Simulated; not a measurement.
# Ga_i (6-fold void) (0) in a 72-atom cell of GaN (P6_3mc)

Wanted: the geometry of Ga_i (6-fold void) at charge 0 in GaN (P6_3mc), and the states that it brings. We take a cell of 72 host atoms with 1 Ga put in.

Method: plane-wave PAW DFT, r2SCAN and HSE06; relaxation and single points of a defect supercell.

## 1. Set-up

The cell holds 73 atoms: 37 Ga and 36 N. Its edges and angles: a = 9.549 Å, b = 9.549 Å, c = 10.367 Å, α = 90.0°, β = 90.0°, γ = 120.0°. It derives from GaN (space group P6_3mc). Nearest the centre at fractional (0.721, 0.776, 0.344): Ga73 at 0.00 Å, N43 at 1.87 Å, Ga41 at 1.87 Å, N67 at 1.87 Å, Ga65 at 1.87 Å, N68 at 1.87 Å, Ga66 at 1.87 Å, N35 at 2.91 Å.

As a file:

```xyz
73
Lattice="9.5493 0.0000 0.0000 -4.7746 8.2699 0.0000 0.0000 0.0000 10.3672" Properties=species:S:1:pos:R:3 pbc="T T T"
Ga    1.5915    0.9189    2.5871
Ga    0.0000    1.8377    5.1789
N     1.5915    0.9189    4.5403
N     0.0000    1.8377    1.9485
Ga    1.5915    0.9189    7.7707
Ga    0.0000    1.8377   10.3625
N     1.5915    0.9189    9.7239
N     0.0000    1.8377    7.1321
Ga    0.0000    3.6755    2.5871
Ga   -1.5916    4.5944    5.1789
N     0.0000    3.6755    4.5403
N    -1.5916    4.5944    1.9485
Ga    0.0000    3.6755    7.7707
Ga   -1.5916    4.5944   10.3625
N     0.0000    3.6755    9.7239
N    -1.5916    4.5944    7.1321
Ga   -1.5916    6.4322    2.5871
Ga   -3.1831    7.3510    5.1789
N    -1.5916    6.4322    4.5403
N    -3.1831    7.3510    1.9485
Ga   -1.5916    6.4322    7.7707
Ga   -3.1831    7.3510   10.3625
N    -1.5916    6.4322    9.7239
N    -3.1831    7.3510    7.1321
Ga    4.7747    0.9189    2.5871
Ga    3.1831    1.8377    5.1789
N     4.7747    0.9189    4.5403
N     3.1831    1.8377    1.9485
Ga    4.7747    0.9189    7.7707
Ga    3.1831    1.8377   10.3625
N     4.7747    0.9189    9.7239
N     3.1831    1.8377    7.1321
Ga    3.1832    3.6755    2.5871
Ga    1.5915    4.5944    5.1789
N     3.1832    3.6755    4.5403
N     1.5915    4.5944    1.9485
Ga    3.1832    3.6755    7.7707
Ga    1.5915    4.5944   10.3625
N     3.1832    3.6755    9.7239
N     1.5915    4.5944    7.1321
Ga    1.5916    6.4322    2.5871
Ga    0.0000    7.3510    5.1789
N     1.5916    6.4322    4.5403
N     0.0000    7.3510    1.9485
Ga    1.5916    6.4322    7.7707
Ga    0.0000    7.3510   10.3625
N     1.5916    6.4322    9.7239
N     0.0000    7.3510    7.1321
Ga    7.9577    0.9189    2.5871
Ga    6.3662    1.8377    5.1789
N     7.9577    0.9189    4.5403
N     6.3662    1.8377    1.9485
Ga    7.9577    0.9189    7.7707
Ga    6.3662    1.8377   10.3625
N     7.9577    0.9189    9.7239
N     6.3662    1.8377    7.1321
Ga    6.3662    3.6755    2.5871
Ga    4.7746    4.5944    5.1789
N     6.3662    3.6755    4.5403
N     4.7746    4.5944    1.9485
Ga    6.3662    3.6755    7.7707
Ga    4.7746    4.5944   10.3625
N     6.3662    3.6755    9.7239
N     4.7746    4.5944    7.1321
Ga    4.7746    6.4322    2.5871
Ga    3.1831    7.3510    5.1789
N     4.7746    6.4322    4.5403
N     3.1831    7.3510    1.9485
Ga    4.7746    6.4322    7.7707
Ga    3.1831    7.3510   10.3625
N     4.7746    6.4322    9.7239
N     3.1831    7.3510    7.1321
Ga    3.1831    6.4134    3.5637
```

Screening for the image-charge correction: ε∞ = (5.84, 5.84, 6.02), ε0 = (10.10, 10.10, 11.18), computed on the host (DFPT, PBEsol).

The cell's shortest repeat is 9.5 Å.

Spin is on, and the cell's moment is fixed at 1 μB.

## 2. Relaxation, r2SCAN

Random displacements of about 0.05 Å break the site symmetry at the start, so that the relaxation can reach a distorted minimum if there is one. Forces are taken at one point at (¼, ¼, ¼). The electron count is odd, so at least one spin is unpaired; this run locks the moment at 1 μB.

q0_M1.relax/input.yaml

```yaml
crystal:
  lattice:
    - [3.18308641, 0.0, 0.0]
    - [-1.5915432, 2.75663369, 0.0]
    - [0.0, 0.0, 5.18358056]
  atoms:
    - { symbol: Ga, position: [0.666667, 0.333333, 0.499108] }
    - { symbol: Ga, position: [0.333333, 0.666667, 0.999108] }
    - { symbol: "N", position: [0.666667, 0.333333, 0.875892] }
    - { symbol: "N", position: [0.333333, 0.666667, 0.375892] }
  supercell: [3, 3, 2]
  defects:
    - { interstitial: { symbol: Ga, position: [0.72109, 0.775513, 0.34375] } }
basis:
  ecutwfc: 500
  xc_grid: 2
hamiltonian:
  xc: r2scan
kpoints:
  mp_grid: { grid: [1, 1, 1], shift: [0.25, 0.25, 0.25] }
magnetization:
  spin_polarized: true
  initial_magnetization: 1
  spin_locking: { lock_magnetization: hard }
scf:
  occupations: { method: fixed }
  max_iter: 60
output:
  forces: true
  charged_corrections:
    epsilon: [5.84, 5.84, 6.02]
    static_epsilon: [10.1, 10.1, 11.18]
    defect_position: [0.72109, 0.775513, 0.34375]
relax:
  f_tol: 0.02
  max_steps: 60
  random_displacement: { amplitude: 0.05, seed: 1895 }
checkpoint:
  write: "../q0_M1.relax.run"
  compress: false
  write_wavefunctions: true
  write_every: 100000
```

On the command line:

```sh
$ dft run input.yaml --threads 32 --pin off --max-ram 84787MiB --backend cuda --events-out ev --progress --plain --runs-dir out --max-vram 78GiB
```

Numbers of over 12 decimals in the logs are rounded to 6 here.

Log:

```text
[... repeated set-up lines and file paths are left out, and long positions are rounded to six places ...]
Warning: This run holds its total moment fixed (magnetization.spin_locking.lock_magnetization: hard) and mixes its density by anderson or broyden (scf.mixing.algorithm, typed or taken by auto). [...]
Engine: dft, aarch64-unknown-linux-gnu
Pseudopotentials: kind: paw
Pseudopotential: Ga, paw, valence charge 13, recommended cutoff 500 eV (meta_gga), Ga.paw
Pseudopotential: N, paw, valence charge 5, recommended cutoff 500 eV (meta_gga), N.paw
Functional definition: r2SCAN
  parameter k0 = 0.174
  parameter k1 = 0.065
  parameter a1 = 4.9479
  exchange = r2scan_x(k0 = k0, k1 = k1, a1 = a1)
  correlation = r2scan_c
[...]
Crystal: 73 atoms, lattice volume = 818.710 Å³
Basis set: ecut = 500 eV, 20899 PW (Γ), exchange–correlation on 144×144×160 points (8 copies of the dense FFT grid, shifted against one another)
Bands: 404, of which v1, the nominal top of the filled ones, is band 331 counted from 1 (330 counted from 0)
Symmetry: 1 space group operations
k-points: 1
Non-local potential: Ga, projectors of the file, l = 0: 2, l = 1: 2, l = 2: 3, l = 3: 1
Non-local potential: N, projectors of the file, l = 0: 2, l = 1: 2, l = 2: 1
PAW form: soft (Blöchl's): semilocal exchange-correlation on the pseudo side does not see the compensation charge
PAW frozen core: Ga, regenerated for the run's functional (the file was generated under x = pbe(κ = 0.804, μ = 0.219515), c = pbe(β = 0.066725))
PAW frozen core: N, regenerated for the run's functional (the file was generated under x = pbe(κ = 0.804, μ = 0.219515), c = pbe(β = 0.066725))
PAW one-centre angular grid: Ga, 590 points (default); XC on 160 Gauss nodes
PAW one-centre angular grid: N, 302 points (default); XC on 160 Gauss nodes
Initial density: superposition of atomic densities (chi_scale 0.1, normalization cell, long waves kept (reshape's long-wave potential 0.23 eV rms))
Starting moments: Σ|m| = 1 μB on 73 of 73 sites
Initial wavefunctions: pseudopotential atomic-orbital guess
[...]
Functional: x = r2scan, c = r2scan; τ floored in thin density (d = 2e-4 eV/Å³)
SCF iter   1: F=—  HF=-154138.397197 eV  |Δ(HF+E_count)|=         —  Δρ=5.36e-2 (↑5.29e-2 ↓5.36e-2)  dr2=8.92e1  dr2_τ=2.77e0  dr2_m=1.14e-1  M=1.000 μB ∫|m|=1.046 μB  Hψ=2794
preconditioner: auto → Resta (q_TF=auto, 2.633 Å⁻¹)  ε∞=4.4  [insulator: Δε(μ)=1.075 eV  Ē_g=18.019 eV  n_scr=242 (ndim 8)  ℏωp=33.4 eV  f_vac=0.000  ε∞_Penn≈4.4]
spin=Collinear: Resta preconditioning applied to the charge; magnetization (m = ρ↑ − ρ↓) channel mixes plain (no charge-response kernel on spin).
SCF iter   2: F=—  HF=-154123.958107 eV  |Δ(HF+E_count)|=    1.44e1  Δρ=3.30e-2 (↑3.30e-2 ↓3.27e-2)  dr2=3.21e1  dr2_τ=1.39e-1  dr2_m=3.00e-3  M=1.000 μB ∫|m|=1.182 μB  Hψ=1553  κ⁻¹=1.0e0(r=1)
[...]
SCF iter  12: F=-154121.146275 eV  HF=-154121.146270 eV  |Δ(HF+E_count)|=   2.00e-5  Δρ=1.87e-5 (↑1.87e-5 ↓1.79e-5)  dr2=5.03e-6  dr2_τ=5.24e-8  dr2_m=4.46e-8  M=1.000 μB ∫|m|=1.147 μB  Hψ=2138
SCF 1 converged in 12 iterations: F = -154121.146275 eV  dr2 = 5.03e-6
  greatest PAW one-centre occupation: 0.996 electrons in one spin orbital (limit 2), on the Ga atom at site 72 (counted from 0), in its partial waves of l = 2
relax step   1: F+E_penalty+E_count = -154121.14627465 eV  Δ(F+E_penalty+E_count) = +0.000e0 eV  max|allowed force component| = 1.294e1 eV/Å  Δτ_max = 0.0000 Å  (12 SCF iters, dr2 threshold 1.00e-5 eV, accepted)
[... the SCF cycles and remarks between the steps are left out from here to the last step ...]
relax step   2: F+E_penalty+E_count = -154128.47638252 eV  Δ(F+E_penalty+E_count) = -7.330e0 eV  max|allowed force component| = 4.766e0 eV/Å  Δτ_max = 0.1958 Å  (10 SCF iters, dr2 threshold 1.00e-4 eV, accepted)
relax step   5: F+E_penalty+E_count = -154131.84386836 eV  Δ(F+E_penalty+E_count) = -2.838e-1 eV  max|allowed force component| = 6.608e-1 eV/Å  Δτ_max = 0.2000 Å  (8 SCF iters, dr2 threshold 1.00e-4 eV, accepted)
relax step   8: F+E_penalty+E_count = -154132.36530187 eV  Δ(F+E_penalty+E_count) = -2.155e-1 eV  max|allowed force component| = 7.544e-1 eV/Å  Δτ_max = 0.2000 Å  (9 SCF iters, dr2 threshold 5.99e-5 eV, accepted)
relax step  11: F+E_penalty+E_count = -154132.84315711 eV  Δ(F+E_penalty+E_count) = -1.300e-1 eV  max|allowed force component| = 3.049e-1 eV/Å  Δτ_max = 0.1224 Å  (8 SCF iters, dr2 threshold 4.06e-5 eV, accepted)
relax step  14: F+E_penalty+E_count = -154132.86586140 eV  Δ(F+E_penalty+E_count) = -1.857e-3 eV  max|allowed force component| = 2.352e-2 eV/Å  Δτ_max = 0.0123 Å  (8 SCF iters, dr2 threshold 6.75e-7 eV, accepted)
[...]
SCF iter   7: F=-154132.866005 eV  HF=-154132.866005 eV  |Δ(HF+E_count)|=   9.81e-9  Δρ=9.51e-7 (↑9.51e-7 ↓8.73e-7)  dr2=1.62e-8  dr2_τ=1.47e-10  dr2_m=6.29e-10  M=1.000 μB ∫|m|=1.177 μB  Hψ=2140
SCF 15 converged in 7 iterations: F = -154132.866005 eV  dr2 = 1.62e-8
relax step  15: F+E_penalty+E_count = -154132.86600548 eV  Δ(F+E_penalty+E_count) = -1.441e-4 eV  max|allowed force component| = 7.506e-3 eV/Å  Δτ_max = 0.0029 Å  (7 SCF iters, accepted)
[...]
NSCF: frozen V_eff on 1 k-points
the band table was solved once a step of the walk had ended and its energy, with any forces and stress, was formed, with the checks that follow a solve (3817 applications of the Hamiltonian). They found nothing against the state; [...]
[...]
iter 1 solved again at ethr=2.51e-12 eV; its pass at ethr=3.10e-3 eV (dr2=1.66e-8 eV) is discarded
SCF iter   1: F=—  HF=-154132.866005 eV  |Δ(HF+E_count)|=         —  Δρ=9.52e-7 (↑9.52e-7 ↓8.74e-7)  dr2=1.62e-8  dr2_τ=1.47e-10  dr2_m=6.29e-10  M=1.000 μB ∫|m|=1.177 μB  Hψ=2905
[...]
SCF iter   2: F=-154132.866005 eV  HF=-154132.866005 eV  |Δ(HF+E_count)|=   7.95e-9  Δρ=6.37e-7 (↑6.12e-7 ↓6.37e-7)  dr2=8.55e-9  dr2_τ=5.79e-11  dr2_m=2.92e-11  M=1.000 μB ∫|m|=1.177 μB  Hψ=1588
SCF 16 converged in 2 iterations: F = -154132.866005 eV  dr2 = 8.55e-9
[...]
NSCF: frozen V_eff on 1 k-points
the band table was solved once a step of the walk had ended and its energy, with any forces and stress, was formed, with the checks that follow a solve (2877 applications of the Hamiltonian). They found nothing against the state; [...]
SCF converged after 2 iterations
Stability not checked: this state was not tested for a lower state beside it, because the mixer in use, unlike msr1, does not test its closes by its own steps (another_mixer; see scf.mixing.algorithm and scf.lower_state_search)
Magnetization: 1.0000 μB (331.0000 up, 330.0000 down)
Absolute magnetization: 1.1774 μB (∫|ρ↑−ρ↓|, with the PAW one-centre terms)
Spin contamination: 0.0062 ħ² per cell (⟨S²⟩ above its minimum at these occupations)
Per-site moments (μB) at R_I (Å): [(-0.000132089, 0.797509), (4.00486789300042e-5, 0.801663), (0.00151707, 0.800869), [... 6 left out ...]
Free energy (F): -154132.866005 eV
Harris-Foulkes:  -154132.866005 eV  (|F-HF|=8.27e-9)
Internal energy: -154132.866005 eV  (E = F + TS)
E sigma→0 (E₀):  -154132.866005 eV
Fermi energy:    12.548625 (↑ 12.548625, ↓ 11.222513) eV
--- Per-component energies (eV) ---
  E_band       = -386.414966
  E_kinetic    = 9039.884635
  E_local      = -71699.503252  (includes V_loc(G=0)·N_el)
  E_nonlocal   = 17577.504636
  E_hartree    = 33172.710556
  E_xc         = -4460.377456
  E_vxc        = -5250.242292  (∫ρ·V_xc dr)
  E_paw        = -78934.841284  (= ΣΔE_a)
  E_vpaw       = -16685.996511  (= ΣTr[D̂ρ^β])
  E_aug_tail   = -0.000886  (compensation charges beyond the density's cutoff)
  E_vtau       = 286.516340  (kinetic-family band-sum trace: ∫τ·v_τ [+ j·A + Jᵃ·Aᵃ] dr)
  E_ewald      = -58803.015044
  E_core_change = -25.227910  (= ΣΔE_core)
  E_smearing   = -0.000000  (= −TS)
  E_closure    = 0.000000  (closes the sum)
  Σ components = -154132.866005   (vs F -154132.866005, Δ=0.00e0)
--- Forces (eV/Å), atoms counted from 1 ---
  atom   1  Ga    -0.00009149    -0.00005704     0.00365526
  atom   2  Ga     0.00138785    -0.00236694    -0.00140873
  [... 4 atoms left out ...]
  [... 67 more lines of this table ...]
  max |Σ_I F_I| component: 3.93e-3 eV/Å
--- Band table (eV) ---
  k-point 0 ↑: bands = ["-7.0165", "-6.7988", "-6.7425", "-6.6295", "-6.5120", "-6.4861", "-6.3946", "-6.3448", "-6.3121", "-6.2545", [... rest cut ...]
  k-point 0 ↓: bands = ["-6.9973", "-6.7833", "-6.7333", "-6.6123", "-6.4874", "-6.4755", "-6.3783", "-6.3391", "-6.2999", "-6.2401", [... rest cut ...]
--- Relaxed structure (15 steps of the walk, 15 accepted, 0 SCFs on fresh bases) ---
  F+E_penalty+E_count = -154132.86600548 eV   max|allowed force component| = 7.506e-3 eV/Å
  atoms:
    - { symbol: Ga, position: [0.223927, 0.112501, 0.247399] }
    - { symbol: Ga, position: [0.112785, 0.224804, 0.497506] }
    [... 4 atoms left out ...]
  [... 67 more lines of this table ...]
```

The job ended after 21 s (1 × NVIDIA GB200 with 32 threads of Arm Neoverse V2, shared host; peak memory 2.4 GiB; 73 s of CPU time).

The steps of the relaxation:

```tsv
step	energy less that of the first step (eV)	largest force component (eV/Å)
1	0.0000	12.9434
2	-7.3301	4.7661
3	-9.9823	1.7301
4	-10.4138	0.9552
5	-10.6976	0.6608
6	-10.9110	0.5706
7	-11.0036	0.3737
8	-11.2190	0.7544
9	-11.4285	1.0284
10	-11.5669	0.4553
11	-11.6969	0.3049
12	-11.7025	0.1698
13	-11.7177	0.0664
14	-11.7196	0.0235
15	-11.7197	0.0075
```

The atoms that moved most (Å, from the sites as typed, ahead of the random displacement, the mean shift of all atoms taken out):

```tsv
atom	dx	dy	dz	length
Ga73	-0.003	-1.590	0.247	1.609
N35	0.005	0.113	0.847	0.854
Ga33	-0.013	-0.112	-0.570	0.581
Ga58	0.215	0.079	0.275	0.358
Ga34	-0.216	0.061	0.274	0.354
N36	-0.116	0.027	-0.235	0.263
N60	0.108	0.016	-0.225	0.250
N64	0.112	0.071	0.201	0.241
```

The largest force component ends at 0.0075 eV/Å, within the tolerance of 0.02 eV/Å. The energy fell by 11.72 eV, counted from the randomly displaced start.

Neighbours of Ga73 at the end:

```tsv
atom	distance (Å)
N35	1.885
Ga33	2.192
N43	2.420
Ga34	2.446
Ga58	2.449
N67	2.453
Ga65	2.570
Ga41	2.583
```

## 3. Single point

The relaxed structure is kept and the sampling changed to a 2×2×2 shifted mesh. This run also reports how far each state near the gap is spread, and the spin density at the nuclei.

The sampling is now a 2×2×2 shifted mesh.

q0_M1.semi/input.yaml

```yaml
crystal:
  checkpoint: "../q0_M1.relax.run"
  host: checkpoint
basis:
  ecutwfc: 500
  xc_grid: 2
hamiltonian:
  xc: r2scan
kpoints:
  mp_grid: { grid: [2, 2, 2], shift: [0.5, 0.5, 0.5] }
magnetization:
  spin_polarized: true
  initial_magnetization: 1
  spin_locking: { lock_magnetization: hard }
scf:
  occupations: { method: fixed }
  max_iter: 60
output:
  forces: true
  charged_corrections:
    epsilon: [5.84, 5.84, 6.02]
    static_epsilon: [10.1, 10.1, 11.18]
    defect_position: [0.72109, 0.775513, 0.34375]
  eigenvalues: true
  eigenstates: { localisation: true }
  efg: {}
checkpoint:
  read: "../q0_M1.relax.run"
  write: "../q0_M1.semi.run"
  compress: false
  write_wavefunctions: false
  write_every: 100000
```

Log:

```text
[...]
crystal.checkpoint: the structure is that of <dir>, a `relax` run, at its step 15: its result, under r2scan at a charge of 0 e; 73 atoms read, 0 with a starting moment; crystal.structure_sha256 for this input is
[...]
device memory: the entry about to start is reckoned to put 25.5 GiB on a device that reports 172.3 GiB free (of which the cap on the GPU budget leaves the run 78.0 GiB)
GPU FFT provider: cuFFT
GPU libraries: cuBLAS 13.8.1, cuFFT 12.4.0, cuSOLVER 12.3.2
GPU matrix products: emulated (plane waves: as basis.precision tells), large ones in fixed point in workspaces of 1.00 GiB
Crystal: 73 atoms, lattice volume = 818.710 Å³
Basis set: ecut = 500 eV, 20899 PW (Γ), exchange–correlation on 144×144×160 points (8 copies of the dense FFT grid, shifted against one another)
Bands: 404, of which v1, the nominal top of the filled ones, is band 331 counted from 1 (330 counted from 0)
Symmetry: 1 space group operations
[...]
k-points: 4 of 8 (time reversal used)
[...]
Stability of the state it starts from, as read at its close in the collinear treatment: not read, because the mixer in use, unlike msr1, does not test its closes by its own steps (another_mixer); its run was given moments
Starting moments: Σ|m| = 1 μB on 73 of 73 sites; this step starts from the density that it was given
[...]
GPU buffer pool allocated for 414720 grid points (all kernels)
GPU transforms: local potential: pruned to the plane-wave sphere, on 72×72×75; band sums: pruned to the plane-wave sphere, on 72×72×80
[...]
SCF iter  11: F=-154131.318191 eV  HF=-154131.318191 eV  |Δ(HF+E_count)|=   2.04e-8  Δρ=7.16e-7 (↑7.16e-7 ↓6.82e-7)  dr2=9.13e-9  dr2_τ=8.09e-11  dr2_m=2.13e-10  M=1.000 μB ∫|m|=1.159 μB  Hψ=7524
SCF 1 converged in 11 iterations: F = -154131.318191 eV  dr2 = 9.13e-9
[...]
this state was not tested for a lower state beside it, because the mixer in use, unlike msr1, does not test its closes by its own steps (another_mixer; see scf.mixing.algorithm and scf.lower_state_search)
SCF converged after 11 iterations
Magnetization: 1.0000 μB (331.0000 up, 330.0000 down)
Absolute magnetization: 1.1598 μB (∫|ρ↑−ρ↓|, with the PAW one-centre terms)
[...]
Per-site moments (μB) at R_I (Å): [(-8.498145406760591e-5, 0.797509), (1.6511690440272323e-5, 0.801663), (0.00370345, 0.800869), [... 6 left out ...]
Free energy (F): -154131.318191 eV
[...]
Internal energy: -154131.318191 eV  (E = F + TS)
E sigma→0 (E₀):  -154131.318191 eV
Fermi energy:    12.593145 (↑ 12.593145, ↓ 11.227694) eV
[...]
--- Forces (eV/Å), atoms counted from 1 ---
  atom   1  Ga    -0.02078107    -0.05762985    -0.02365107
  atom   2  Ga    -0.00870107    -0.00586221     0.01080563
  [... 4 atoms left out ...]
  [... 67 more lines of this table ...]
  max |Σ_I F_I| component: 4.20e-3 eV/Å
--- PAW observables at the nuclei: V_zz in 10²¹ V/m², potentials from the cell's mean, atoms counted from 1 ---
  [...]
--- Band table (eV; the first three rows and the last of 8) ---
[...]
```

Elapsed: 9.7 s, on 1 × NVIDIA GB200 with 32 threads; peak memory 2.4 GiB; 2.2 min of CPU time.

Under r2SCAN at a 2×2×2 shifted mesh the largest force component on this structure is 0.06 eV/Å.

States next to the filling edge at the first k-point, on the run's own zero (eigenstates.tsv). The participation number counts the atoms that a state is spread over, of 73; bands count from 0.

```tsv
spin	band	energy (eV)	occupation	participation	largest share on	share
down	324	9.172	1.00	45.6	N60	0.04
down	325	9.208	1.00	42.5	N64	0.05
down	326	9.257	1.00	36.1	N35	0.08
down	327	9.417	1.00	47.5	N40	0.03
down	328	9.480	1.00	43.7	N63	0.04
down	329	11.228	1.00	8.8	Ga73	0.23
down	330	13.233	0.00	17.6	Ga73	0.16
down	331	13.772	0.00	40.5	Ga73	0.09
down	332	13.930	0.00	30.2	Ga73	0.13
down	333	14.472	0.00	58.5	Ga34	0.04
down	334	14.524	0.00	59.6	Ga73	0.03
up	325	9.195	1.00	42.3	N64	0.05
up	326	9.235	1.00	39.2	N35	0.06
up	327	9.400	1.00	47.5	N32	0.03
up	328	9.467	1.00	43.3	N63	0.04
up	329	10.982	1.00	9.6	Ga73	0.20
up	330	12.547	1.00	11.3	Ga73	0.21
up	331	13.668	0.00	43.6	Ga73	0.09
up	332	13.851	0.00	34.2	Ga73	0.12
up	333	14.443	0.00	57.7	Ga34	0.04
up	334	14.501	0.00	59.0	N27	0.03
up	335	14.727	0.00	51.8	Ga58	0.04
```

Under r2SCAN at the first k-point of a 2×2×2 shifted mesh, the highest filled state is spin up, spread over 11 of 73 atoms, and the lowest empty one, 0.69 eV above it, is spin down, spread over 18 of 73 atoms.

The largest moments in the atoms' spheres: N67 0.06, N28 0.05, N43 0.05, Ga73 0.04, Ga33 0.04, N68 0.03 μB.

Isotropic hyperfine couplings from the contact spin densities (Fermi contact term with core polarisation, no dipolar part), the largest:

```tsv
atom	isotope	distance from the centre (Å)	contact spin density (e/Å³)	A (MHz)
Ga33	69Ga	3.24	6.14	979.0
Ga73	69Ga	1.61	2.96	471.2
Ga18	69Ga	3.75	1.61	256.8
Ga42	69Ga	3.73	1.58	251.7
N67	14N	1.94	1.38	65.9
N43	14N	1.91	1.25	59.7
Ga26	69Ga	4.83	0.326	52.0
Ga30	69Ga	5.94	0.180	28.7
N28	14N	5.05	0.553	26.5
N68	14N	1.92	0.529	25.3
```

(Continued in part 2 of 2.)

[Logs are printed without paths, hosts, clocks, repeated set-up lines and the standing remarks that a program may print on its own settings, such as how far it seeks lower states.]

[Hosts, paths, dates, database ids (printed as entryN), source tags and the programs' standing remarks are cut or masked in the printed files.]

[A defect's name tells the site on which it was built; relaxed atoms can leave that site.]

[For some hosts the program warned that the k-mesh of the response run may be too coarse for force constants and the static dielectric constant; such warnings are not shown here.]
